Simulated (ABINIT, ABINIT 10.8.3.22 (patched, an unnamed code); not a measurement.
# Li2O (Fm-3m): changed settings of a GW run in ABINIT

What do changed inputs do to GW on Li2O (Fm-3m)?

Program: ABINIT 10.8.3.22 (patched build). Level of theory: LDA and many-body steps on it, plane waves. Results are calculated unless marked as measured.

### Step 1. The structure

It takes space group Fm-3m (No. 225, cubic). The conventional cell has a = 4.610 Å, b = 4.610 Å, c = 4.610 Å, α = 90.00°, β = 90.00°, γ = 90.00°. Nearest to Li lie 4 O at 2.00 Å. O has 8 Li at 2.00 Å nearest. Farther neighbours and most contacts between anions are not listed.

The cell and positions come from the Crystallography Open Database and are kept as given unless a step says otherwise.

### Step 2. Screening, 4×4×4 mesh, 35 bands, screening to 141.5 eV

This step: ABINIT 10.8.3.22 (patched build); RPA screening on LDA, plane waves, norm-conserving pseudopotentials.

The RPA dielectric matrix is built and inverted for each q.

Contents of run.abi:

```
acell 3*1.0 Angstrom
rprim 
  -0.000000000000 2.305000000000 2.305000000000
  2.305000000000 0.000000000000 2.305000000000
  2.305000000000 2.305000000000 -0.000000000000
ntypat 2
znucl 3 8
natom 3
typat 1 1 2
xred 
  0.250000000000 0.250000000000 0.250000000000
  0.750000000000 0.750000000000 0.750000000000
  0.000000000000 0.000000000000 0.000000000000
pp_dirpath "pseudos"
pseudos "Li.upf, O.upf"
ecut 36
ngkpt 4 4 4
nshiftk 1
shiftk 0 0 0
kptopt 1
chksymbreak 0
istwfk *1
occopt 1
irdwfk 1
optdriver 3
nband 35
ecuteps 5.2
inclvkb 2
awtr 1
symchi 1
indata_prefix "in"
outdata_prefix "out"
tmpdata_prefix "tmp"
```

On the command line:

```bash
> abinit run.abi > log
```

Log:

```text
.Version 10.8.3.22 of ABINIT. v10.8.2 released Aug 2026.

 Symmetries : space group Fm -3 m (#225); Bravais cF (face-center cubic)
[... echo of the input left out ...]
== DATASET  1 ==================================================================
-   mpi_nproc: 1, omp_nthreads: -1 (-1 if OMP is not activated)

--- !DatasetInfo
iteration_state: {dtset: 1, }
dimensions: {natom: 3, nkpt: 8, mband: 35, nsppol: 1, nspinor: 1, nspden: 1, mpw: 1724, }
cutoff_energies: {ecut:  36.0, pawecutdg:  -1.0, }
electrons: {nelect:   1.20000000E+01, charge:   0.00000000E+00, occopt:   1.00000000E+00, tsmear:   1.00000000E-02, }

 SCREENING: Calculation of the susceptibility and dielectric matrices

 Based on a program developped by R.W. Godby, V. Olevano, G. Onida, and L. Reining.
 Incorporated in ABINIT by V. Olevano, G.-M. Rignanese, and M. Torrent.
.Using double precision arithmetic ; gwpc =  8

[... cell and pseudopotentials left out ...]
--------------------------------------------------------------------------------

 ==== K-mesh for the wavefunctions ====
 Number of points in the irreducible wedge :     8
[... list of points left out ...]
 Together with 48 symmetry operations and time-reversal symmetry
 yields    64 points in the full Brillouin Zone.

 ==== Q-mesh for the screening function ====
 Number of points in the irreducible wedge :     8
[... list of points left out ...]
 Together with 48 symmetry operations and time-reversal symmetry
 yields    64 points in the full Brillouin Zone.

 setmesh: FFT mesh size selected  =    24x   24x   24
          total number of points  =        13824

 vcoul_init : cutoff-mode = AUXILIARY_FUNCTION
 q-points for optical limit:   1
     1)      0.000010    0.000020    0.000030

- screening: taking advantage of time-reversal symmetry
- Maximum band index for partially occupied states nbvw = 6
- Remaining bands to be divided among processors   nbcw = 29
- Number of bands treated by each node ~29

 Number of electrons calculated from density =   12.0000; Expected =   12.0000
 average of density, n =  0.072601
 r_s =    1.4870
 omega_plasma =   25.9912 [eV]

 calculating chi0 at frequencies [eV] :
  1    0.000000E+00    0.000000E+00
  2    0.000000E+00    2.599121E+01

--------------------------------------------------------------------------------
  q-point number  1        q = ( 0.000000, 0.000000, 0.000000) [r.l.u.]
--------------------------------------------------------------------------------
[... chi0 elements left out ...]
 For q-point:  0.000010 0.000020 0.000030
  dielectric constant =   2.8325
  dielectric constant without local fields =   3.0831

  Average fulfillment of the sum rule on Im[epsilon] for q-point    1 :     48.61  [%]
[... wings left out ...]
  q-point number  2        q = ( 0.250000, 0.000000, 0.000000) [r.l.u.]
--------------------------------------------------------------------------------
[... chi0 elements left out ...]
  Average fulfillment of the sum rule on Im[epsilon] for q-point    2 :     68.05  [%]

 [... 6 further q-points ...]
```

Wall time 8 s (1 MPI rank of Arm Neoverse V1, shared host); peak memory 0.13 GiB.

Numbers from this step:

* ε∞ with local fields, on this mesh, along the program's q direction: 2.833
* the same without local fields: 3.083
* plasma frequency: 25.99 eV
* plane waves in the screening matrix: 89

Local fields lower ε∞ by 8 %. On a Γ-centred mesh this coarse the value itself is usually too large, while a short band sum pulls it down.

### Step 3. Base

The self-energy is evaluated for the states that the input lists, and the levels follow from it, in one-shot runs by the linearised quasiparticle equation.

This step: G0W0 on LDA, plane waves, norm-conserving pseudopotentials.

run.abi, as its differences from that of step 2:

```diff
@@ -24,8 +24,17 @@
 irdwfk 1
-optdriver 3
+optdriver 4
 nband 35
+gwcalctyp 0
+ecutsigx 36
+symsigma 1
+nkptgw 2
+kptgw 
+  0.0000000000 0.0000000000 0.0000000000
+  0.5000000000 0.5000000000 0.0000000000
+bdgw 
+  4 10
+  5 9
 ecuteps 5.2
-inclvkb 2
-awtr 1
-symchi 1
+irdscr 1
+ppmodel 1
 indata_prefix "in"
```

On the command line:

```bash
> abinit run.abi > log
```

Log:

```text
.Version 10.8.3.22 of ABINIT. v10.8.2 released Aug 2026.

 Symmetries : space group Fm -3 m (#225); Bravais cF (face-center cubic)
[... echo of the input left out ...]
== DATASET  1 ==================================================================
-   mpi_nproc: 1, omp_nthreads: -1 (-1 if OMP is not activated)

--- !DatasetInfo
iteration_state: {dtset: 1, }
dimensions: {natom: 3, nkpt: 8, mband: 35, nsppol: 1, nspinor: 1, nspden: 1, mpw: 1724, }
cutoff_energies: {ecut:  36.0, pawecutdg:  -1.0, }
electrons: {nelect:   1.20000000E+01, charge:   0.00000000E+00, occopt:   1.00000000E+00, tsmear:   1.00000000E-02, }

 SIGMA: Calculation of the GW corrections

 Based on a program developped by R.W. Godby, V. Olevano, G. Onida, and L. Reining.
 Incorporated in ABINIT by V. Olevano, G.-M. Rignanese, and M. Torrent.
.Using double precision arithmetic ; gwpc =  8

[... cell and pseudopotentials left out ...]
--------------------------------------------------------------------------------

 ==== K-mesh for the wavefunctions ====
 Number of points in the irreducible wedge :     8
[... list of points left out ...]
 Together with 48 symmetry operations and time-reversal symmetry
 yields    64 points in the full Brillouin Zone.

 ==== Q-mesh for screening function ====
 Number of points in the irreducible wedge :     8
[... list of points left out ...]
 Together with 48 symmetry operations and time-reversal symmetry
 yields    64 points in the full Brillouin Zone.

 vcoul_init : cutoff-mode = AUXILIARY_FUNCTION
 q-points for optical limit:   1
     1)      0.000010    0.000020    0.000030
 setmesh: FFT mesh size selected  =    36x   36x   36
          total number of points  =        46656

 Number of electrons calculated from density =   12.0000; Expected =   12.0000
 average of density, n =  0.072601
 r_s =    1.4870
 omega_plasma =   25.9912 [eV]

 === KS Band Gaps ===
  >>>> For spin  1
   Minimum direct gap =   5.3066 [eV], located at k-point      :   0.0000  0.0000  0.0000
   Fundamental gap    =   4.8404 [eV], Top of valence bands at :   0.0000  0.0000  0.0000
                                       Bottom of conduction at :   0.5000  0.5000  0.0000
 SIGMA fundamental parameters:
 PLASMON POLE MODEL  1
 number of plane-waves for SigmaX                 1687
 number of plane-waves for SigmaC and W             89
 number of plane-waves for wavefunctions          1687
 number of bands                                    35
 number of independent spin polarizations            1
 number of spinorial components                      1
 number of k-points in IBZ                           8
 number of q-points in IBZ                           8
 number of symmetry operations                      48
 number of k-points in BZ                           64
 number of q-points in BZ                           64
 number of frequencies for dSigma/dE                 9
 frequency step for dSigma/dE [eV]                0.25
 number of omega for Sigma on real axis              0
 max omega for Sigma on real axis  [eV]           0.00
 zcut for avoiding poles [eV]                     0.10

 EPSILON^-1 parameters (SCR file):
 dimension of the eps^-1 matrix on file             89
 dimension of the eps^-1 matrix used                89
 number of plane-waves for wavefunctions          1687
 number of bands                                    35
 number of q-points in IBZ                           8
 number of frequencies                               2
 number of real frequencies                          1
 number of imag frequencies                          1

 matrix elements of self-energy operator (all in [eV])

 Perturbative Calculation

--- !SelfEnergy_ee
iteration_state: {dtset: 1, }
kpoint     : [   0.000,    0.000,    0.000, ]
spin       : 1
KS_gap     :    5.307
QP_gap     :    7.714
Delta_QP_KS:    2.408
data: !SigmaeeData |
     Band     E0 <VxcDFT>   SigX SigC(E0)      Z dSigC/dE  Sig(E)    E-E0       E
        4   0.575 -19.074 -24.686   4.251   0.790  -0.265 -20.149  -1.076  -0.500
        5   0.575 -19.074 -24.686   4.251   0.790  -0.265 -20.149  -1.076  -0.500
        6   0.575 -19.074 -24.686   4.251   0.790  -0.265 -20.149  -1.076  -0.500
        7   5.882 -10.964  -6.079  -3.312   0.847  -0.180  -9.632   1.332   7.214
        8  12.234  -9.780  -3.533  -3.784   0.858  -0.166  -7.667   2.113  14.347
        9  12.234  -9.780  -3.533  -3.784   0.858  -0.166  -7.667   2.113  14.347
[...]
--- !SelfEnergy_ee
iteration_state: {dtset: 1, }
kpoint     : [   0.500,    0.500,    0.000, ]
spin       : 1
KS_gap     :    6.272
QP_gap     :    8.888
Delta_QP_KS:    2.615
data: !SigmaeeData |
     Band     E0 <VxcDFT>   SigX SigC(E0)      Z dSigC/dE  Sig(E)    E-E0       E
[...]
7   5.416  -8.711  -3.876  -3.274   0.859  -0.164  -7.369   1.342   6.758
        8  13.891 -12.976  -5.959  -4.215   0.813  -0.230 -10.698   2.278  16.169
        9  13.891 -12.976  -5.959  -4.215   0.813  -0.230 -10.698   2.278  16.169

== END DATASET(S) ==============================================================
================================================================================

 -outvars: echo values of variables after computation  --------
           etotal      0.0000000000E+00
            nband          35
             nkpt           8
          spgroup         225
 [... the other variables as echoed above ...]

 Calculation completed.
```

Run time: 4.2 s. Hardware: 1 MPI rank; peak memory 0.14 GiB.

Numbers from this step:

* G0W0 gap on the points computed: 7.258 eV
* starting gap on the mesh: 4.840 eV
* k of the valence top: 0, 0, 0
* k of the conduction bottom: 0.5, 0.5, 0
* Z at the valence top: 0.79
* Z at the conduction bottom: 0.859
* least direct G0W0 gap on the computed points: 7.714 eV

The gap on the mesh goes from 4.84 eV to 7.26 eV, a correction of +2.42 eV.

### Step 4. More bands than the file holds

run.abi, as its differences from that of step 3:

```diff
@@ -25,3 +25,3 @@
 optdriver 4
-nband 35
+nband 237
 gwcalctyp 0
```

On the command line:

```bash
> abinit run.abi > log
```

Log:

```text
.Version 10.8.3.22 of ABINIT. v10.8.2 released Aug 2026.

 Symmetries : space group Fm -3 m (#225); Bravais cF (face-center cubic)
================================================================================
 Values of the parameters that define the memory need of the present run
     intxc =       0    ionmov =       0      iscf =       7    lmnmax =       5
     lnmax =       5     mgfft =      36  mpssoang =       3    mqgrid =    3001
     natom =       3  nloc_mem =       1    nspden =       1   nspinor =       1
    nsppol =       1      nsym =      48    n1xccc =    2501    ntypat =       2
    occopt =       1   xclevel =       1
-    mband =         237        mffmem =           1         mkmem =           8
       mpw =        1724          nfft =       46656          nkpt =           8
================================================================================
  Rough estimation (10% accuracy) of disk space for files :
================================================================================

--------------------------------------------------------------------------------
------------- Echo of variables that govern the present computation ------------
--------------------------------------------------------------------------------
 -outvars: echo values of preprocessed input variables --------
            acell      1.8897261259E+00  1.8897261259E+00  1.8897261259E+00 Bohr

             bdgw           4      10       5       9
      chksymbreak           0
             ecut      3.60000000E+01 Hartree
          ecuteps      5.20000000E+00 Hartree
         ecutsigx      3.60000000E+01 Hartree
          ecutwfn      3.60000000E+01 Hartree
-          fftalg         112
           irdscr           1
           irdwfk           1

[...]
cutoff_energies: {ecut:  36.0, pawecutdg:  -1.0, }
electrons: {nelect:   1.20000000E+01, charge:   0.00000000E+00, occopt:   1.00000000E+00, tsmear:   1.00000000E-02, }

 SIGMA: Calculation of the GW corrections

 Based on a program developped by R.W. Godby, V. Olevano, G. Onida, and L. Reining.
 Incorporated in ABINIT by V. Olevano, G.-M. Rignanese, and M. Torrent.
.Using double precision arithmetic ; gwpc =  8

 Real(R)+Recip(G) space primitive vectors, cartesian coordinates (Bohr,Bohr^-1):
 R(1)=  0.0000000  4.3558187  4.3558187  G(1)= -0.1147890  0.1147890  0.1147890
 R(2)=  4.3558187  0.0000000  4.3558187  G(2)=  0.1147890 -0.1147890  0.1147890
 R(3)=  4.3558187  4.3558187  0.0000000  G(3)=  0.1147890  0.1147890 -0.1147890
 Unit cell volume ucvol=  1.6528726E+02 bohr^3
 Angles (23,13,12)=  6.00000000E+01  6.00000000E+01  6.00000000E+01 degrees

--- Pseudopotential description ------------------------------------------------
- Li Generated using ONCVPSP code by D. R. Hamann
-  3.00000   3.00000  180309                  znucl, zion, pspdat
12 -1012 1 -1 1944                            pspcod,pspxc,lmax,lloc,mmax
     nproj     2     2     0
  pspatm : epsatm=    2.61415252
         --- l  ekb(1:nproj) -->
[...]
pspatm: atomic psp has been read  and splines computed

- O Generated using ONCVPSP code by D. R. Hamann
-  8.00000   6.00000  201201                  znucl, zion, pspdat
12 -1012 2 -1 926                             pspcod,pspxc,lmax,lloc,mmax
     nproj     2     2     1
  pspatm : epsatm=    6.27558587
         --- l  ekb(1:nproj) -->
             0    6.026028    0.816167
             1   -4.798959   -1.172522
             2   -1.033686
 pspatm: atomic psp has been read  and splines computed

   1.38046691E+02                                ecore*ucvol(ha*bohr**3)
--------------------------------------------------------------------------------

--- !ERROR
message: |
    Number of bands stored WFK file is less than required.
    WFK mband: 85, self-energy nband: 237

--- from the log ---
Number of bands stored WFK file is less than required.
    WFK mband: 85, self-energy nband: 237
```

Wall time 1.2 s (1 MPI rank); peak memory 0.05 GiB.

The run stopped with an error after 1.2 s.

The program's words: Number of bands stored WFK file is less than required. WFK mband: 85, self-energy nband: 237

The fault put into this input: more bands than the file holds.

### Step 5. Side by side

Times are wall times on 1 MPI rank of Arm Neoverse V1, shared host, good to a factor of about two. A run's time includes the screening step that it read.

```csv
run,mesh,bands,screening cutoff (eV),DFT gap (eV),gap on the mesh (eV),direct (eV),ε∞ used,time
base,4×4×4,35,141.5,4.840,7.258,7.714,2.83,12 s
```

### Step 6. Results

```yaml
base: 7.258 eV
known_limits: not at the basis limit; coarse k mesh
```

What this shows: Bands and cutoff are finite, so the gap is not at the basis limit. The miss can reach some tenths of an eV and take either sign; the mesh is an error of its own. In the G0W0 run levels were corrected at 2 k points alone, so a gap called «on the mesh» is the least over those, and an edge elsewhere would be missed. The 4×4×4 mesh is coarse for this cell, which bears on the long-range parts of exchange and screening.

[Paths, hosts, dates, memory and timing lines, banners, echoed tables and standing remarks are left out of the program output.]

[Logs are printed without paths, hosts, clocks, repeated set-up lines and the standing remarks that a program may print on its own settings, such as how far it seeks lower states.]

[Runs of the session that timed out or met a known fault of the program may be left out.]

[Hosts, paths, dates, database ids (printed as entryN), source tags and the programs' standing remarks are cut or masked in the printed files.]

[G0W0 gaps are taken among the corrected bands and points alone; a level outside them can change the order at an edge.]

[Where the unnamed code stands beside ABINIT at settings called matched, ABINIT's density can come from a denser mesh and the files from another edition; pairs whose starting gaps differed by over 0.03 eV were left out, so agreement reads better than it is.]
